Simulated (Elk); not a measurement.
# Electronic structure of magnetic Cr3Te4

Wanted: the exchange-split electronic structure of Cr3Te4.

Calculated with Elk 11.2.3 (patched build); PBE with U = 3.50 eV on Cr d; all-electron APW+lo, Dirac cores, scalar-relativistic bands.

### 1. The starting structure

The structure is monoclinic, space group C2/m (No. 12). Conventional cell: a = 14.252 Å, b = 4.003 Å, c = 6.984 Å, α = 90.00°, β = 118.07°, γ = 90.00°. Nearest to Cr lie 6 Te at 2.80 to 2.83 Å. Nearest to Cr lie 6 Te at 2.72 to 2.85 Å. Te has 5 Cr at 2.81 to 2.85 Å nearest. Te has 4 Cr at 2.72 to 2.80 Å nearest. Farther neighbours and most contacts between anions are not listed.

The cell comes from a database of computed structures and need not be the stable phase.

### 2. Ground-state run

Bands and densities of states are read from a converged potential, so the magnetic state comes first.

This is the lowest of the starts that converged (ferro +++).

Moments are seeded by fields in the spheres (the last three columns under atoms), set against the wanted direction and reduced each loop.

Input file elk.in:

```
tasks
  0
  33
  73

xctype
  20

rgkmax
  7.0

nempty
  8

swidth
  0.001837

reducebf
  0.6

epsengy
  1e-05

maxscl
  100

lmaxi
  3

lmaxo
  10

lmaxapw
  10

spinpol
  .true.

sppath
  './'

avec
  13.46599397268 -3.78189914223 0.00000000000
  13.46599397268 3.78189914223 0.00000000000
  -6.20939664445 0.00000000000 11.64585347918

atoms
  2
  'Cr.in'
  3
  0.0000000000 0.0000000000 0.0000000000   0.000000 0.000000 -0.300000
  0.7406675000 0.7406675000 0.7228504200   0.000000 0.000000 -0.300000
  0.2593325000 0.2593325000 0.2771495800   0.000000 0.000000 -0.300000
  'Te.in'
  4
  0.6333312700 0.6333312700 0.9733652000   0.000000 0.000000 0.000000
  0.3666687300 0.3666687300 0.0266348000   0.000000 0.000000 0.000000
  0.8773875200 0.8773875200 0.5478417500   0.000000 0.000000 0.000000
  0.1226124800 0.1226124800 0.4521582500   0.000000 0.000000 0.000000

ngridk
  6 6 6

dft+u
  1 1
  1 2 0.128623 0.000000

plot3d
  0 0 0
  1 0 0
  0 1 0
  0 0 1
  38 38 35
```

Launch:

```console
OMP_NUM_THREADS=16 elk
```

Numbers of over 12 decimals in the logs are rounded to 6 here.

Output:

```text
Warning(init1): few empty states an atom for a second variation :    8.000000000
 they are its basis, with spin, DFT+U, afieldc (12 by default), in Hartree-Fock and RDMFT; 30 and more for pressures
Warning(gndstate): core states of species 2 leak from the muffin-tin :   0.4030225340E-03

--- INFO.OUT ---
┌─────────────────────────┐
│ Elk code version 11.2.3 │
└─────────────────────────┘

All units are atomic (Hartree, Bohr, etc.)

┌─────────────────────────────────────────────────┐
│ Ground-state run starting from atomic densities │
└─────────────────────────────────────────────────┘

Lattice vectors :
   13.46599397      -3.781899142       0.000000000
   13.46599397       3.781899142       0.000000000
  -6.209396644       0.000000000       11.64585348

Species : 1 (Cr)
 parameters loaded from : Cr.in
 name : chromium
 nuclear charge    :   -24.00000000
 electronic charge :    24.00000000
 atomic mass :    94783.09202
 muffin-tin radius :    2.400000000
 number of radial points in muffin-tin :    993
 inner part over the whole radius :   0.9857795597E-02
 number on inner part of muffin-tin    :    699
 approximate nuclear radius :   0.6987106690E-04
 number of mesh points to nuclear radius :    328
 atomic positions (lattice), magnetic fields (Cartesian) :
  1 :   0.00000000  0.00000000  0.00000000    0.00000000  0.00000000 -0.30000000
  2 :  -0.25933250 -0.25933250 -0.27714958    0.00000000  0.00000000 -0.30000000
  3 :   0.25933250  0.25933250  0.27714958    0.00000000  0.00000000 -0.30000000

Species : 2 (Te)
 parameters loaded from : Te.in
 name : tellurium
 nuclear charge    :   -52.00000000
 electronic charge :    52.00000000
 atomic mass :    232600.5708
 muffin-tin radius :    2.600000000
 number of radial points in muffin-tin :   1193
 inner part over the whole radius :   0.9992174838E-02
 number on inner part of muffin-tin    :    851
 approximate nuclear radius :   0.8944870508E-04
 number of mesh points to nuclear radius :    430
 atomic positions (lattice), magnetic fields (Cartesian) :
  1 :  -0.36666873 -0.36666873 -0.02663480    0.00000000  0.00000000  0.00000000
  2 :   0.36666873  0.36666873  0.02663480    0.00000000  0.00000000  0.00000000
  3 :  -0.12261248 -0.12261248 -0.45215825    0.00000000  0.00000000  0.00000000
  4 :   0.12261248  0.12261248  0.45215825    0.00000000  0.00000000  0.00000000

Total number of atoms per unit cell :    7
Total muffin-tin volume :    468.2062139
 ratio of muffin-tin to unit cell volume :   0.3947185142

Spin treatment :
 spin-polarised
 global magnetic field (Cartesian) :    0.000000000       0.000000000       0.000000000
 collinear magnetisation in z-direction

Number of Bravais lattice symmetries :    4
Number of crystal symmetries         :    4
Crystal has inversion symmetry
Real symmetric eigensolver will be used

k-point grid :      6     6     6
k-point offset :    0.000000000       0.000000000       0.000000000
k-point set is reduced with full crystal symmetry group
Total number of k-points :       68

Muffin-tin radius times maximum |G+k| :    7.000000000
 using average radius
Maximum |G+k| for APW functions       :    2.784090909
Maximum (1/2)|G+k|²                   :    3.875581095
Maximum |G| for potential and density :    12.00000000
Constant for pseudocharge density :    8
 order of it for each species :   15  15
 order of it for pair densities of each species (exact exchange by exxq0 0: 19) :    8  10
Radial integration step length :    1

G-vector grid sizes :     54    54    54
Number of G-vectors :    34627

Maximum angular momentum used for
 APW functions            :   10
 outer part of muffin-tin :   10
 inner part of muffin-tin :    3

Number of empty states         :     56
Total number of valence states :    220
Total number of core states    :    174

Third-order local-orbitals added for an l without core states : T
Total number of local-orbitals :    129

Exchange-correlation functional :     20     0     0
 Perdew-Burke-Ernzerhof, Phys. Rev. Lett. 77, 3865 (1996)
 gradient requirement :    1
 generalised gradient approximation (GGA)

DFT+U calculation
 fully localised limit (FLL)
 see Phys. Rev. B 52, R5467 (1995)
 species : 1 (Cr), l = 2, U =   0.12862300, J =   0.00000000

Smearing type :    3
 Fermi-Dirac
Smearing width :   0.1837000000E-02
Effective electronic temperature (K) :    580.0787206

Mixing type :    3
 Broyden mixing, J. Phys. A: Math. Gen. 17, L317 (1984)

Kohn-Sham potential initialised from atomic data

┌──────────────────────────────┐
│ Self-consistent loop started │
└──────────────────────────────┘

┌─────────────────┐
│ Loop number : 1 │
└─────────────────┘

Energies :
 Fermi                       :     0.158132
 sum of occupied eigenvalues :     -18377.770552777
 electron kinetic            :      31924.155845780
 core electron kinetic       :      30970.380736876
 Coulomb                     :     -61416.182361225
 Coulomb potential           :     -49191.763625871
 nuclear-nuclear             :     -3037.7529003741
 electron-nuclear            :     -67626.849318552
 Hartree                     :      9248.4198577010
 Madelung                    :     -36820.300548290
 xc potential                :     -1109.8651604266
 xc effective B-field        :    -0.331257
 external B-field            :      0.000000
 exchange                    :     -834.95005403114
 correlation                 :     -14.479746990456
 DFT+U                       :     0.339182
 electron entropic           :    -0.19430413314255E-02
 total energy                :     -30341.119077626
 (external B-field energy excluded from total)

Density of states at Fermi energy :    174.2216574
 (states/Hartree/unit cell)

Estimated indirect band gap :   0.2945854979E-04
 from k-point 54 to k-point 8
Estimated direct band gap   :   0.2179160628E-02
 at k-point 66

Charges :
 core                        :    174.0000000
 valence                     :    106.0000000
 interstitial                :    13.60846260
 muffin-tins (core leakage)
  species : 1 (Cr)
   atom 1                    :    21.71356655     ( -0.2234878345E-06)
   atom 2                    :    21.86764760     ( -0.2234876675E-06)
   atom 3                    :    21.86764760     ( -0.2234876675E-06)
  species : 2 (Te)
   atom 1                    :    50.20902399     (  0.4098803476E-03)
   atom 2                    :    50.20902399     (  0.4098803476E-03)
   atom 3                    :    50.26231383     (  0.4095541325E-03)
   atom 4                    :    50.26231383     (  0.4095541325E-03)
 total in muffin-tins        :    266.3915374
 total calculated charge     :    279.9983560
 total charge                :    280.0000000
 error                       :   0.1643986567E-02

Moments :
 interstitial                :   0.9553725408
 muffin-tins
  species : 1 (Cr)
   atom 1                    :    2.282546645
   atom 2                    :    2.356274648
   atom 3                    :    2.356274648
  species : 2 (Te)
   atom 1                    :  -0.1621043624E-01
   atom 2                    :  -0.1621043624E-01
   atom 3                    :  -0.2461696890E-01
   atom 4                    :  -0.2461696890E-01
 total in muffin-tins        :    6.913441132
 total moment                :    7.868813672

[... earlier loops left out ...]

┌──────────────────┐
│ Loop number : 41 │
└──────────────────┘

Energies :
 Fermi                       :     0.225568
 sum of occupied eigenvalues :     -18349.483588395
 electron kinetic            :      31940.363564577
 core electron kinetic       :      30968.509942222
 Coulomb                     :     -61429.561404525
 Coulomb potential           :     -49179.610361059
 nuclear-nuclear             :     -3037.7529003741
 electron-nuclear            :     -67666.111194038
 Hartree                     :      9274.3026898876
 Madelung                    :     -36839.756223995
 xc potential                :     -1109.4903834133
 xc effective B-field        :    -0.746409
 external B-field            :      0.000000
 exchange                    :     -837.01647840002
 correlation                 :     -14.452762097255
 DFT+U                       :     0.580892
 electron entropic           :    -0.69947845710861E-03
 total energy                :     -30340.086887949
 (external B-field energy excluded from total)

Density of states at Fermi energy :    64.12697305
 (states/Hartree/unit cell)

Estimated indirect band gap :   0.3140362946E-03
 from k-point 34 to k-point 22
Estimated direct band gap   :   0.5762045490E-03
 at k-point 34

Charges :
 core                        :    174.0000000
 valence                     :    106.0000000
 interstitial                :    12.13956247
 muffin-tins (core leakage)
  species : 1 (Cr)
   atom 1                    :    22.55078387     ( -0.2234887670E-06)
   atom 2                    :    22.56549643     ( -0.2234884509E-06)
   atom 3                    :    22.56549643     ( -0.2234884509E-06)
  species : 2 (Te)
   atom 1                    :    50.04306708     (  0.4025521413E-03)
   atom 2                    :    50.04306708     (  0.4025521413E-03)
   atom 3                    :    50.04626332     (  0.4030225340E-03)
   atom 4                    :    50.04626332     (  0.4030225340E-03)
 total in muffin-tins        :    267.8604375
 total calculated charge     :    279.9983850
 total charge                :    280.0000000
 error                       :   0.1615034684E-02

Moments :
 interstitial                :   0.5137794092
 muffin-tins
  species : 1 (Cr)
   atom 1                    :    3.674664362
   atom 2                    :    3.527634273
   atom 3                    :    3.527634273
  species : 2 (Te)
   atom 1                    :  -0.2783039116
   atom 2                    :  -0.2783039116
   atom 3                    :  -0.3263794348
   atom 4                    :  -0.3263794348
 total in muffin-tins        :    9.520566216
 total moment                :    10.03434563

┌──────────────────────────────┐
│ Self-consistent loop stopped │
└──────────────────────────────┘

Warning : core states of species 2 leak from the muffin-tin :   0.4030225340E-03

Wrote STATE.OUT
```

Elapsed: 70 min, on 16 threads of Arm Neoverse N1, shared host; peak memory 3.6 GiB.

Spin moment in the muffin-tin sphere by atom:

| atom | spin moment in the muffin-tin sphere (μB) |
| --- | --- |
| Cr1 | 3.67 |
| Cr2 | 3.53 |
| Cr3 | 3.53 |
| Te4 | -0.28 |
| Te5 | -0.28 |
| Te6 | -0.33 |
| Te7 | -0.33 |

This step gave:

* density of states at the Fermi level: 2.357 states/eV/cell
* moment between the spheres: 0.5138 μB
* magnetization: 10.03 μB
* final state: ferromagnetic

### 3. Levels along a path and on the mesh

The potential is kept. Point names follow a standard table for this cell's lattice and can differ from other conventions. The density of states is interpolated from the levels on the mesh (so its value at the Fermi level can differ from the smeared one of the ground-state run), and the bands are solved anew along a path of special points.

elk.in, as its differences from that of step 2:

```diff
@@ -1,5 +1,5 @@
 tasks
-  0
-  33
-  73
+  10
+  20
+  15
 
@@ -50,5 +50,5 @@
   3
-  0.0000000000 0.0000000000 0.0000000000   0.000000 0.000000 -0.300000
-  0.7406675000 0.7406675000 0.7228504200   0.000000 0.000000 -0.300000
-  0.2593325000 0.2593325000 0.2771495800   0.000000 0.000000 -0.300000
+  0.0000000000 0.0000000000 0.0000000000   0.000000 0.000000 -0.000300
+  0.7406675000 0.7406675000 0.7228504200   0.000000 0.000000 -0.000300
+  0.2593325000 0.2593325000 0.2771495800   0.000000 0.000000 -0.000300
   'Te.in'
@@ -67,7 +67,14 @@
 
-plot3d
-  0 0 0
-  1 0 0
-  0 1 0
-  0 0 1
-  38 38 35
+wplot
+  300 60 1
+  -0.35000 0.25000
+
+plot1d
+  7 84
+  0.00000000 0.00000000 0.00000000
+  -0.27532474 0.27532474 0.00000000
+  -0.72467526 -0.27532474 0.00000000
+  -0.50000000 -0.50000000 0.00000000
+  0.00000000 0.00000000 0.00000000
+  -0.50000000 -0.50000000 0.50000000
+  -0.74898936 -0.25101064 0.50000000
```

Launch:

```console
OMP_NUM_THREADS=16 elk
```

Output:

```text
┌─────────────────────────────────┐
│ Elk code version 11.2.3 started │
└─────────────────────────────────┘

Info(readinput): the functional depends on the density's gradient
 muffin-tin radial points multiplied by    2.00000
 (not where nrmtscf is given)

┌───────────────────┐
│ Current task : 10 │
└───────────────────┘

Info(writedos):
 Total density of states written to TDOS.OUT

 Partial density of states written to PDOS_Sss_Aaaaa.OUT
 for all species and atoms

 Spin-quantisation axis :    0.000000000       0.000000000       1.000000000

 Eigenvalues of a random matrix symmetrised with the site
 symmetries in the Yₗₘ basis written to ELMIREP.OUT for all
 species and atoms. Degenerate eigenvalues correspond to
 irreducible representations of each site symmetry group

 Interstitial density of states written to IDOS.OUT

 Fermi energy is at zero in plots

 DOS units are states/Hartree/unit cell

┌───────────────────┐
│ Current task : 20 │
└───────────────────┘

Info(bandstr):
 Band structure plot written to BAND.OUT

 Fermi energy is at zero in plot

 Vertex location lines written to BANDLINES.OUT

┌───────────────────┐
│ Current task : 15 │
└───────────────────┘

Warning(init1): few empty states an atom for a second variation :    8.000000000
 they are its basis, with spin, DFT+U, afieldc (12 by default), in Hartree-Fock and RDMFT; 30 and more for pressures

Info(writelsj):
 muffin-tin L, S and J expectation values written to LSJ.OUT

┌──────────────────┐
│ Elk code stopped │
└──────────────────┘
```

Run time: 4.5 min. Hardware: 16 threads; peak memory 6.2 GiB; 42 min of CPU time.

The electronic bands at the labelled points (eV, zero at the Fermi level; # counts the bands kept):

| point | #20 | #21 | #22 | #23 | #24 | #44 | #45 | #46 |
| --- | --- | --- | --- | --- | --- | --- | --- | --- |
| Γ | -0.13 | 0.12 | 0.15 | 0.44 | 0.97 | -0.16 | -0.11 | 0.29 |
| halfway | -1.48 | -1.10 | -0.81 | 0.77 | 1.18 | -1.44 | -1.01 | -0.60 |
| C | -1.46 | -1.46 | -0.73 | -0.04 | 0.40 | -2.13 | -1.51 | -1.41 |
| 0.55 of the way | -1.54 | -1.39 | -0.80 | 0.06 | 0.22 | -2.02 | -1.65 | -1.28 |
| C2 | -1.46 | -1.46 | -0.73 | -0.04 | 0.40 | -2.13 | -1.51 | -1.41 |
| 0.53 of the way | -0.98 | -0.92 | -0.14 | 0.26 | 0.48 | -1.57 | -1.50 | -1.19 |
| Y2 | -1.64 | -1.19 | 0.51 | 0.89 | 1.17 | -1.40 | -0.79 | -0.67 |
| 0.45 of the way | -0.84 | -0.72 | 0.65 | 0.65 | 1.10 | -1.09 | -0.47 | -0.43 |
| Γ | -0.13 | 0.12 | 0.15 | 0.44 | 0.97 | -0.16 | -0.11 | 0.29 |
| 0.45 of the way | -0.61 | -0.10 | 0.12 | 0.43 | 0.88 | -1.10 | -0.36 | -0.13 |
| M2 | -0.74 | -0.21 | -0.08 | 0.16 | 0.53 | -1.26 | -0.71 | -0.52 |
| 0.53 of the way | -1.36 | -1.16 | -0.81 | 0.00 | 0.93 | -1.70 | -1.48 | -1.07 |
| D | -1.63 | -1.29 | -0.39 | 0.05 | 0.84 | -1.83 | -1.46 | -1.41 |

The density of states has structure finer than the step of the table below, so its rows give means over 0.5 eV, whole bins alone (the curve runs from -9.52 to 6.75 eV). Peaks (eV: height): up -3.10: 8.07, -2.72: 8.27, -2.45: 10.8, -2.34: 10.9; down 2.61: 6.19, 3.37: 7.49, 3.81: 8.06, 4.08: 6.22; Cr1 d up -2.23: 2.74, 0.05: 0.733; Cr1 d down 2.61: 1.39, 3.81: 1.56, 4.63: 1.88; Te4 p up -5.28: 0.332, -3.37: 0.385, -3.10: 0.421, 1.69: 0.265.

Density of states against energy, zero at the Fermi level; means over each step; values in states/eV/cell:

| energy (eV) | up | down | Cr1 d up | Cr1 d down | Te4 p up | Te4 p down |
| --- | --- | --- | --- | --- | --- | --- |
| -6.5 | 0 | 0 | 0 | 0 | 0 | 0 |
| -6.0 | 0.00719 | 0 | 1.4e-4 | 0 | 8.3e-4 | 0 |
| -5.5 | 1.33 | 0.0146 | 0.0411 | 5.6e-5 | 0.142 | 0.00204 |
| -5.0 | 2.15 | 1.51 | 0.0849 | 0.00830 | 0.205 | 0.203 |
| -4.5 | 2.65 | 2.33 | 0.180 | 0.0183 | 0.184 | 0.268 |
| -4.0 | 2.77 | 2.35 | 0.251 | 0.0235 | 0.177 | 0.214 |
| -3.5 | 5.12 | 1.68 | 0.808 | 0.0168 | 0.283 | 0.181 |
| -3.0 | 7.00 | 2.29 | 1.15 | 0.0249 | 0.337 | 0.244 |
| -2.5 | 8.67 | 3.13 | 1.73 | 0.0717 | 0.210 | 0.365 |
| -2.0 | 5.92 | 4.03 | 1.58 | 0.126 | 0.146 | 0.529 |
| -1.5 | 3.38 | 3.83 | 0.817 | 0.0997 | 0.158 | 0.488 |
| -1.0 | 2.49 | 2.09 | 0.435 | 0.0452 | 0.175 | 0.204 |
| -0.5 | 1.80 | 0.675 | 0.403 | 0.0163 | 0.114 | 0.0783 |
| 0.0 | 1.81 | 0.0700 | 0.455 | 0.00181 | 0.0874 | 0.00985 |
| 0.5 | 2.39 | 1.5e-4 | 0.328 | 0 | 0.140 | 2.6e-5 |
| 1.0 | 2.91 | 5.8e-4 | 0.267 | 9.6e-5 | 0.185 | 0 |
| 1.5 | 2.57 | 0.435 | 0.268 | 0.0689 | 0.228 | 0.00276 |
| 2.0 | 1.04 | 2.04 | 0.135 | 0.329 | 0.108 | 0.0152 |
| 2.5 | 0.00206 | 3.98 | 4.3e-5 | 0.758 | 5.7e-5 | 0.0177 |
| 3.0 | 0.333 | 5.68 | 0.00571 | 0.976 | 0.00941 | 0.0337 |
| 3.5 | 1.12 | 6.97 | 0.0215 | 1.27 | 0.0382 | 0.0535 |
| 4.0 | 1.34 | 6.10 | 0.0273 | 1.43 | 0.0436 | 0.0695 |
| 4.5 | 1.96 | 4.73 | 0.0396 | 1.46 | 0.0545 | 0.0952 |
| 5.0 | 1.83 | 2.27 | 0.0294 | 0.444 | 0.0466 | 0.0549 |
| 5.5 | 2.25 | 2.09 | 0.0387 | 0.282 | 0.0527 | 0.0485 |
| 6.0 | 3.17 | 2.31 | 0.0564 | 0.229 | 0.0706 | 0.0510 |

### 4. What came out

```
state          : ferromagnetic
largest moment : 3.67 μB
```

What this shows: Right at the Fermi level (the table gives means over its steps) the density of states is 2.0 states/eV a cell for spin up and 0.041 for spin down. Within the window shown, the centres of the Cr1 d states of the two spins lie 5.2 eV apart, a rough measure of the splitting of the spins, to which the U adds. The state is the lowest of the starts that converged; no opposed start was among them. These are Kohn–Sham levels without spin–orbit coupling.

[Logs and program files are shortened in this print: banners, set-up blocks, solver, clock and traceback lines can be left out without a mark of their own.]

[Logs are printed without paths, hosts, clocks, repeated set-up lines and the standing remarks that a program may print on its own settings, such as how far it seeks lower states.]

[Hosts, paths, dates, database ids (printed as entryN), source tags and the programs' standing remarks are cut or masked in the printed files.]

[Where a cell is said to come from a database of computed structures, the database is the Materials Project.]
